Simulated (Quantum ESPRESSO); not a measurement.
# HfO2 under uniaxial strain along [110], part 2 of 3

How do the gap, the valleys and the masses of HfO2 change under stress along [110]? The cell was relaxed beforehand at this level; its volume lies 5.0 % under that of the starting entry.

Quantum ESPRESSO 7.5; DFT PBEsol, scalar-relativistic, plane waves, GBRV ultrasoft pseudopotentials.

So far, gap (eV): step 4 (band edges, strain +0 %) 3.77; step 6 (strain -0.005) 3.77; step 8 (strain 0.005) 3.76.

## 9. Cell, strain -1 %

The cell differs from the one that the last finished run ended in (c 3.574 → 3.520 Å, α 59.8 → 60.3°, β 59.8 → 60.3°, γ 59.8 → 60.5°; other edges change by under 0.2 %).

File relax.in:

```
&CONTROL
  calculation   = 'relax'
  prefix        = 'x'
  outdir        = './tmp'
  pseudo_dir    = './pseudo'
  tprnfor       = .true.
  tstress       = .true.
  forc_conv_thr = 1.5d-04
  etot_conv_thr = 1.0d-06
  nstep         = 40
/
&SYSTEM
  ibrav       = 0
  nat         = 3
  ntyp        = 2
  ecutwfc     = 45.0
  ecutrho     = 270.0
  occupations = 'smearing'
  smearing    = 'gaussian'
  degauss     = 0.001
/
&ELECTRONS
  conv_thr         = 1.0d-10
  mixing_beta      = 0.7
  electron_maxstep = 100
/
&IONS
/
ATOMIC_SPECIES
 Hf    178.4900  Hf.upf
 O      15.9990  O.upf
CELL_PARAMETERS angstrom
    -0.020752700    2.510087366    2.516390735
     2.510087366   -0.020752700    2.516390735
     2.489334666    2.489334666    0.000000000
ATOMIC_POSITIONS crystal
 Hf     0.000000000   0.000000000   0.000000000
 O      0.250000000   0.250000000   0.250000000
 O      0.750000000   0.750000000   0.750000000
K_POINTS automatic
 6 6 6 0 0 0
```

Command:

```sh
$ OMP_NUM_THREADS=1 mpirun -n 4 pw.x -nk 4 -in relax.in > relax.out
```

The log of the run:

```text
[banner, memory and clock lines left out]
Program PWSCF v.7.5

     Message from routine setup:
     using ibrav=0 with symmetry is DISCOURAGED, use correct ibrav instead

     G-vector sticks info

     bravais-lattice index     =            0
     lattice parameter (alat)  =       6.7167  a.u.
     unit-cell volume          =     213.9699 (a.u.)^3
     number of atoms/cell      =            3
     number of atomic types    =            2
[...]
(criteria: energy <  1.0E-06 Ry, force <  1.5E-04 Ry/Bohr)

     End of BFGS Geometry Optimization

     Final energy             =    -223.4813076358 Ry

     File ./tmp/x.bfgs deleted, as requested
Begin final coordinates

ATOMIC_POSITIONS (crystal)
[...]
O                0.2513243904        0.2513243904        0.2486756096
O                0.7486756096        0.7486756096        0.7513243904
End final coordinates

     XML data file, charge density, pseudopotentials, collected wavefunctions
[key lines of the parts left out:]
!    total energy              =    -223.48130764 Ry
the Fermi energy is    14.6814 ev
convergence has been achieved in   6 iterations
```

Elapsed: 16 s, on 4 MPI ranks of Arm Neoverse V1, shared host; peak memory 0.11 GiB; 63 s of CPU time.

The steps of the relaxation:

```csv
step,energy less that of the first step (eV),largest force (eV/Å)
1,0.0000,0.1356
2,-0.0006,0.0786
3,-0.0009,0.0164
4,-0.0009,0.0001
```

Final coordinates:

```
Hf O
1.0
    -0.02075    2.51009    2.51639
     2.51009   -0.02075    2.51639
     2.48933    2.48933    0.00000
Hf O
1 2
Direct
  0.00000 0.00000 0.00000
  0.25132 0.25132 0.24868
  0.74868 0.74868 0.75132
```

With a free strain of +0.65 % and +0.08 %, built into this cell, the stress on the free axes is gone.

## 10. Band edges, strain -1 %

File bands.in:

```
&CONTROL
  verbosity = 'high'
  calculation   = 'bands'
  prefix        = 'x'
  outdir        = './tmp'
  pseudo_dir    = './pseudo'
/
&SYSTEM
  nbnd = 21
  ibrav       = 0
  nat         = 3
  ntyp        = 2
  ecutwfc     = 45.0
  ecutrho     = 270.0
  occupations = 'smearing'
  smearing    = 'gaussian'
  degauss     = 0.001
/
&ELECTRONS
  diago_full_acc = .true.
  diago_thr_init = 1.0d-9
  conv_thr         = 1.0d-10
  mixing_beta      = 0.7
  electron_maxstep = 100
/
ATOMIC_SPECIES
 Hf    178.4900  Hf.upf
 O      15.9990  O.upf
CELL_PARAMETERS angstrom
    -0.020752700    2.510087366    2.516390735
     2.510087366   -0.020752700    2.516390735
     2.489334666    2.489334666    0.000000000
ATOMIC_POSITIONS crystal
 Hf     0.000000000   0.000000000   0.000000000
 O      0.251324390   0.251324390   0.248675610
 O      0.748675610   0.748675610   0.751324390
K_POINTS crystal
 265
   0.500000000  0.500000000  0.000000000 1
   0.499867884  0.515979712  0.015847597 1
   0.515979712  0.499867884  0.015847597 1
   0.516019841  0.516019841  0.000000000 1
   0.511205943  0.511205943  0.022411886 1
   0.488607217  0.511392783  0.000000000 1
   0.511234318  0.522627101  0.011205943 1
   0.488578842  0.499971625  0.011205943 1
      [... 257 more points cut here ...]
```

Command:

```sh
$ OMP_NUM_THREADS=1 mpirun -n 4 pw.x -nk 4 -in bands.in > bands.out
```

The log of the run:

```text
[banner, memory and clock lines left out]
Program PWSCF v.7.5

     Atomic positions and unit cell read from directory:
     ./tmp/x.save/

     Message from routine setup:
     using ibrav=0 with symmetry is DISCOURAGED, use correct ibrav instead

     G-vector sticks info

     bravais-lattice index     =            0
     lattice parameter (alat)  =       6.7167  a.u.
     unit-cell volume          =     213.9699 (a.u.)^3
     number of atoms/cell      =            3
     number of atomic types    =            2
     number of electrons       =        24.00
[...]
21.2910  26.1819  26.7043  28.0079  29.9555

          k = 0.0000 0.0226 0.7062 (  1098 PWs)   bands (ev):

[...]
21.2910  26.1819  26.7043  28.0079  29.9555

          k = 0.0000-0.0000 0.7289 (  1098 PWs)   bands (ev):

[...]
21.2956  25.9222  26.9557  28.0375  29.9266

     [... levels at further points cut ...]
          k = 0.7342-0.0203-0.0261 (  1102 PWs)   bands (ev):

   -48.0815 -17.1700 -16.7846 -16.7792  -4.2132  -3.6893   6.0586   9.1686
     9.1940  11.1548  11.2045  12.7418  16.5798  18.3899  19.7037  21.1733
    21.2289  25.8847  27.0370  27.9761  30.1210

     XML data file, pseudopotentials, collected wavefunctions
```

It took 15 s on 4 MPI ranks; peak memory 0.11 GiB.

Principal masses from central differences at 0.008 and 0.03 1/Å; none where several bands meet, where no mass tensor could be fitted or where the gap at the point is too small for a parabola; 0.04 and 0.08 1/Å away from Γ, extrapolated to zero step, since the plane-wave count jumps with k. Band extrema:

```csv
band,point,k1,k2,k3,valleys in the zone,degeneracy,E - E_VBM (eV),direct gap there (eV),m1 (m_e),m2 (m_e),m3 (m_e),DOS mass of one valley (m_e),conductivity mass (m_e),non-parabolicity (1/eV)
conduction,"(0.5,0.5,0)",0.5,0.5,0,1,1,3.772,3.799,0.679,0.718,1.12,0.817,0.798,-
conduction,"(0,0.5,0.5)",0,0.5,0.5,2,1,3.773,3.773,0.694,0.699,1.09,0.809,0.792,-
conduction,Γ,0,0,0,1,1,3.871,4.479,0.464,1.01,1.13,0.808,0.744,-
valence,"(0.5,0.5,0)",0.5,0.5,0,1,1,-0.027,3.799,0.28,2.96,3.13,1.37,0.709,-
valence,"(0,0.5,0.5)",0,0.5,0.5,2,1,0,3.773,0.281,2.96,3.03,1.36,0.71,-
```

The gap is 3.772 eV, -1 meV against the first member of the series.

## 11. Cell, strain +1 %

The cell differs from the one that the last finished run ended in (c 3.520 → 3.592 Å, α 60.3 → 59.7°, β 60.3 → 59.7°, γ 60.5 → 59.5°; other edges change by under 0.2 %).

relax.in, as its differences from that of step 9:

```diff
@@ -32,5 +32,5 @@
 CELL_PARAMETERS angstrom
-    -0.020752700    2.510087366    2.516390735
-     2.510087366   -0.020752700    2.516390735
-     2.489334666    2.489334666    0.000000000
+     0.020463142    2.519161114    2.512974625
+     2.519161114    0.020463142    2.512974625
+     2.539624256    2.539624256    0.000000000
 ATOMIC_POSITIONS crystal
```

Command:

```sh
$ OMP_NUM_THREADS=1 mpirun -n 4 pw.x -nk 4 -in relax.in > relax.out
```

The log of the run:

```text
[banner, memory and clock lines left out]
Program PWSCF v.7.5

     Message from routine setup:
     using ibrav=0 with symmetry is DISCOURAGED, use correct ibrav instead

     G-vector sticks info

     bravais-lattice index     =            0
     lattice parameter (alat)  =       6.7242  a.u.
     unit-cell volume          =     215.2276 (a.u.)^3
     number of atoms/cell      =            3
     number of atomic types    =            2
[...]
(criteria: energy <  1.0E-06 Ry, force <  1.5E-04 Ry/Bohr)

     End of BFGS Geometry Optimization

     Final energy             =    -223.4813428337 Ry

     File ./tmp/x.bfgs deleted, as requested
Begin final coordinates

ATOMIC_POSITIONS (crystal)
[...]
O                0.2487406892        0.2487406892        0.2512593108
O                0.7512593108        0.7512593108        0.7487406892
End final coordinates

     XML data file, charge density, pseudopotentials, collected wavefunctions
[key lines of the parts left out:]
!    total energy              =    -223.48134283 Ry
the Fermi energy is    14.5078 ev
convergence has been achieved in   6 iterations
```

Run time: 16 s. Hardware: 4 MPI ranks; peak memory 0.11 GiB.

With a free strain of -0.63 % and -0.06 %, built into this cell, the stress on the free axes is gone.

## 12. Band edges, strain +1 %

File bands.in:

```
&CONTROL
  verbosity = 'high'
  calculation   = 'bands'
  prefix        = 'x'
  outdir        = './tmp'
  pseudo_dir    = './pseudo'
/
&SYSTEM
  nbnd = 21
  ibrav       = 0
  nat         = 3
  ntyp        = 2
  ecutwfc     = 45.0
  ecutrho     = 270.0
  occupations = 'smearing'
  smearing    = 'gaussian'
  degauss     = 0.001
/
&ELECTRONS
  diago_full_acc = .true.
  diago_thr_init = 1.0d-9
  conv_thr         = 1.0d-10
  mixing_beta      = 0.7
  electron_maxstep = 100
/
ATOMIC_SPECIES
 Hf    178.4900  Hf.upf
 O      15.9990  O.upf
CELL_PARAMETERS angstrom
     0.020463142    2.519161114    2.512974625
     2.519161114    0.020463142    2.512974625
     2.539624256    2.539624256    0.000000000
ATOMIC_POSITIONS crystal
 Hf     0.000000000   0.000000000   0.000000000
 O      0.248740689   0.248740689   0.251259311
 O      0.751259311   0.751259311   0.748740689
K_POINTS crystal
 265
   0.500000000  0.500000000  0.000000000 1
   0.500130272  0.516037478  0.016167750 1
   0.516037478  0.500130272  0.016167750 1
   0.515998093  0.515998093  0.000000000 1
   0.511432326  0.511432326  0.022864652 1
   0.488751907  0.511248093  0.000000000 1
   0.511404477  0.522652570  0.011432326 1
   0.488779756  0.500027849  0.011432326 1
      [... 257 more points cut here ...]
```

Command:

```sh
$ OMP_NUM_THREADS=1 mpirun -n 4 pw.x -nk 4 -in bands.in > bands.out
```

The log of the run:

```text
[banner, memory and clock lines left out]
Program PWSCF v.7.5

     Atomic positions and unit cell read from directory:
     ./tmp/x.save/

     Message from routine setup:
     using ibrav=0 with symmetry is DISCOURAGED, use correct ibrav instead

     G-vector sticks info

     bravais-lattice index     =            0
     lattice parameter (alat)  =       6.7242  a.u.
     unit-cell volume          =     215.2276 (a.u.)^3
     number of atoms/cell      =            3
     number of atomic types    =            2
     number of electrons       =        24.00
[...]
21.1612  26.0037  26.5844  27.8078  29.7914

          k =-0.0000 0.0227 0.7080 (  1104 PWs)   bands (ev):

[...]
21.1612  26.0037  26.5844  27.8078  29.7914

          k =-0.0000 0.0000 0.7306 (  1102 PWs)   bands (ev):

[...]
21.1661  25.7564  26.8218  27.8382  29.7631

     [... levels at further points cut ...]
          k = 0.7325-0.0319-0.0262 (  1103 PWs)   bands (ev):

   -48.2126 -17.2809 -16.9066 -16.9014  -4.2782  -3.7943   5.9970   9.0817
     9.1092  11.0708  11.1243  12.6249  16.4648  18.2580  19.5176  21.0243
    21.0544  25.7216  26.8265  27.7885  29.9639

     XML data file, pseudopotentials, collected wavefunctions
```

The job ended after 15 s (4 MPI ranks; peak memory 0.11 GiB).

Principal masses from central differences at 0.008 and 0.03 1/Å; none where several bands meet, where no mass tensor could be fitted or where the gap at the point is too small for a parabola; 0.04 and 0.08 1/Å away from Γ, extrapolated to zero step, since the plane-wave count jumps with k. Band extrema:

```csv
band,point,k1,k2,k3,valleys in the zone,degeneracy,E - E_VBM (eV),direct gap there (eV),m1 (m_e),m2 (m_e),m3 (m_e),DOS mass of one valley (m_e),conductivity mass (m_e),non-parabolicity (1/eV)
conduction,"(0.5,0.5,0)",0.5,0.5,0,1,1,3.748,3.748,0.691,0.724,1.11,0.822,0.805,-
conduction,"(0,0.5,0.5)",0,0.5,0.5,2,1,3.748,3.776,0.7,0.701,1.13,0.821,0.801,-
conduction,Γ,0,0,0,1,1,3.853,4.475,0.607,0.62,1.78,0.874,0.784,-
valence,"(0.5,0.5,0)",0.5,0.5,0,1,1,0,3.748,0.28,2.89,3.06,1.35,0.708,-
valence,"(0,0.5,0.5)",0,0.5,0.5,2,1,-0.0281,3.776,0.28,2.98,3.09,1.37,0.71,-
```

The gap is 3.748 eV, -26 meV against the first member of the series.

## 13. Cell, strain -1.5 %

The cell differs from the one that the last finished run ended in (c 3.592 → 3.503 Å, α 59.7 → 60.5°, β 59.7 → 60.5°, γ 59.5 → 60.7°; other edges change by under 0.2 %).

relax.in, as its differences from that of step 11:

```diff
@@ -32,5 +32,5 @@
 CELL_PARAMETERS angstrom
-     0.020463142    2.519161114    2.512974625
-     2.519161114    0.020463142    2.512974625
-     2.539624256    2.539624256    0.000000000
+    -0.031157155    2.507919425    2.517384785
+     2.507919425   -0.031157155    2.517384785
+     2.476762269    2.476762269    0.000000000
 ATOMIC_POSITIONS crystal
```

Command:

```sh
$ OMP_NUM_THREADS=1 mpirun -n 4 pw.x -nk 4 -in relax.in > relax.out
```

The log of the run:

```text
[banner, memory and clock lines left out]
Program PWSCF v.7.5

     Message from routine setup:
     using ibrav=0 with symmetry is DISCOURAGED, use correct ibrav instead

     G-vector sticks info

     bravais-lattice index     =            0
     lattice parameter (alat)  =       6.7153  a.u.
     unit-cell volume          =     213.6664 (a.u.)^3
     number of atoms/cell      =            3
     number of atomic types    =            2
[...]
(criteria: energy <  1.0E-06 Ry, force <  1.5E-04 Ry/Bohr)

     End of BFGS Geometry Optimization

     Final energy             =    -223.4810765488 Ry

     File ./tmp/x.bfgs deleted, as requested
Begin final coordinates

ATOMIC_POSITIONS (crystal)
[...]
O                0.2520032733        0.2520032733        0.2479967267
O                0.7479967267        0.7479967267        0.7520032733
End final coordinates

     XML data file, charge density, pseudopotentials, collected wavefunctions
[key lines of the parts left out:]
!    total energy              =    -223.48107655 Ry
the Fermi energy is    14.6998 ev
convergence has been achieved in   3 iterations
```

Wall time 20 s (4 MPI ranks); peak memory 0.11 GiB.

With a free strain of +0.98 % and +0.12 %, built into this cell, the stress on the free axes is gone.

## 14. Band edges, strain -1.5 %

File bands.in:

```
&CONTROL
  verbosity = 'high'
  calculation   = 'bands'
  prefix        = 'x'
  outdir        = './tmp'
  pseudo_dir    = './pseudo'
/
&SYSTEM
  nbnd = 21
  ibrav       = 0
  nat         = 3
  ntyp        = 2
  ecutwfc     = 45.0
  ecutrho     = 270.0
  occupations = 'smearing'
  smearing    = 'gaussian'
  degauss     = 0.001
/
&ELECTRONS
  diago_full_acc = .true.
  diago_thr_init = 1.0d-9
  conv_thr         = 1.0d-10
  mixing_beta      = 0.7
  electron_maxstep = 100
/
ATOMIC_SPECIES
 Hf    178.4900  Hf.upf
 O      15.9990  O.upf
CELL_PARAMETERS angstrom
    -0.031157155    2.507919425    2.517384785
     2.507919425   -0.031157155    2.517384785
     2.476762269    2.476762269    0.000000000
ATOMIC_POSITIONS crystal
 Hf     0.000000000   0.000000000   0.000000000
 O      0.252003273   0.252003273   0.247996727
 O      0.747996727   0.747996727   0.752003273
K_POINTS crystal
 265
   0.500000000  0.500000000  0.000000000 1
   0.499801647  0.515965911  0.015767558 1
   0.515965911  0.499801647  0.015767558 1
   0.516026169  0.516026169  0.000000000 1
   0.511149347  0.511149347  0.022298695 1
   0.488570140  0.511429860  0.000000000 1
   0.511191957  0.522621817  0.011149347 1
   0.488527531  0.499957391  0.011149347 1
      [... 257 more points cut here ...]
```

Command:

```sh
$ OMP_NUM_THREADS=1 mpirun -n 4 pw.x -nk 4 -in bands.in > bands.out
```

The log of the run:

```text
[banner, memory and clock lines left out]
Program PWSCF v.7.5

     Atomic positions and unit cell read from directory:
     ./tmp/x.save/

     Message from routine setup:
     using ibrav=0 with symmetry is DISCOURAGED, use correct ibrav instead

     G-vector sticks info

     bravais-lattice index     =            0
     lattice parameter (alat)  =       6.7153  a.u.
     unit-cell volume          =     213.6664 (a.u.)^3
     number of atoms/cell      =            3
     number of atomic types    =            2
     number of electrons       =        24.00
[...]
21.3752  26.2247  26.7333  28.0460  29.9167

          k =-0.0000 0.0226 0.7058 (  1094 PWs)   bands (ev):

[...]
21.3752  26.2247  26.7333  28.0460  29.9167

          k = 0.0000-0.0000 0.7284 (  1094 PWs)   bands (ev):

[...]
21.3797  25.9623  26.9873  28.0760  29.8860

     [... levels at further points cut ...]
          k = 0.7347-0.0173-0.0261 (  1095 PWs)   bands (ev):

   -48.0497 -17.1446 -16.7555 -16.7488  -4.1983  -3.6639   6.0738   9.1874
     9.2182  11.1629  11.2313  12.7690  16.6083  18.4262  19.7296  21.2087
    21.2945  25.9129  27.0864  28.0211  30.1689

     XML data file, pseudopotentials, collected wavefunctions
```

The job ended after 15 s (4 MPI ranks; peak memory 0.11 GiB).

Principal masses from central differences at 0.008 and 0.03 1/Å; none where several bands meet, where no mass tensor could be fitted or where the gap at the point is too small for a parabola; 0.04 and 0.08 1/Å away from Γ, extrapolated to zero step, since the plane-wave count jumps with k. Band extrema:

```csv
band,point,k1,k2,k3,valleys in the zone,degeneracy,E - E_VBM (eV),direct gap there (eV),m1 (m_e),m2 (m_e),m3 (m_e),DOS mass of one valley (m_e),conductivity mass (m_e),non-parabolicity (1/eV)
conduction,"(0.5,0.5,0)",0.5,0.5,0,1,1,3.772,3.812,0.668,0.725,1.11,0.814,0.795,-
conduction,"(0,0.5,0.5)",0,0.5,0.5,2,1,3.774,3.774,0.694,0.703,1.12,0.817,0.798,-
conduction,Γ,0,0,0,1,1,3.861,4.458,0.459,0.974,1.2,0.812,0.742,-
valence,"(0.5,0.5,0)",0.5,0.5,0,1,1,-0.0398,3.812,0.279,2.94,3.2,1.38,0.709,-
valence,"(0,0.5,0.5)",0,0.5,0.5,2,1,0,3.774,0.28,2.92,3,1.35,0.706,-
```

The gap is 3.772 eV, -1 meV against the first member of the series.

## 15. Cell, strain +1.5 %

The cell differs from the one that the last finished run ended in (c 3.503 → 3.609 Å, α 60.5 → 59.5°, β 60.5 → 59.5°, γ 60.7 → 59.3°; other edges change by under 0.2 %).

relax.in, as its differences from that of step 13:

```diff
@@ -32,5 +32,5 @@
 CELL_PARAMETERS angstrom
-    -0.031157155    2.507919425    2.517384785
-     2.507919425   -0.031157155    2.517384785
-     2.476762269    2.476762269    0.000000000
+     0.030637131    2.521559522    2.512268841
+     2.521559522    0.030637131    2.512268841
+     2.552196653    2.552196653    0.000000000
 ATOMIC_POSITIONS crystal
```

Command:

```sh
$ OMP_NUM_THREADS=1 mpirun -n 4 pw.x -nk 4 -in relax.in > relax.out
```

The log of the run:

```text
[banner, memory and clock lines left out]
Program PWSCF v.7.5

     Message from routine setup:
     using ibrav=0 with symmetry is DISCOURAGED, use correct ibrav instead

     G-vector sticks info

     bravais-lattice index     =            0
     lattice parameter (alat)  =       6.7267  a.u.
     unit-cell volume          =     215.5594 (a.u.)^3
     number of atoms/cell      =            3
     number of atomic types    =            2
[...]
(criteria: energy <  1.0E-06 Ry, force <  1.5E-04 Ry/Bohr)

     End of BFGS Geometry Optimization

     Final energy             =    -223.4811418619 Ry

     File ./tmp/x.bfgs deleted, as requested
Begin final coordinates

ATOMIC_POSITIONS (crystal)
[...]
O                0.2481360186        0.2481360186        0.2518639814
O                0.7518639814        0.7518639814        0.7481360186
End final coordinates

     XML data file, charge density, pseudopotentials, collected wavefunctions
[key lines of the parts left out:]
!    total energy              =    -223.48114186 Ry
the Fermi energy is    14.4371 ev
convergence has been achieved in   3 iterations
```

Elapsed: 20 s, on 4 MPI ranks; peak memory 0.11 GiB; 78 s of CPU time.

With a free strain of -0.94 % and -0.09 %, built into this cell, the stress on the free axes is gone.

(Part 2 of 3 ends here.)

[Launcher and loader lines and one remark on files are left out of these logs.]

[Logs are printed without paths, hosts, clocks, repeated set-up lines and the standing remarks that a program may print on its own settings, such as how far it seeks lower states.]

[Hosts, paths, dates, database ids (printed as entryN), source tags and the programs' standing remarks are cut or masked in the printed files.]
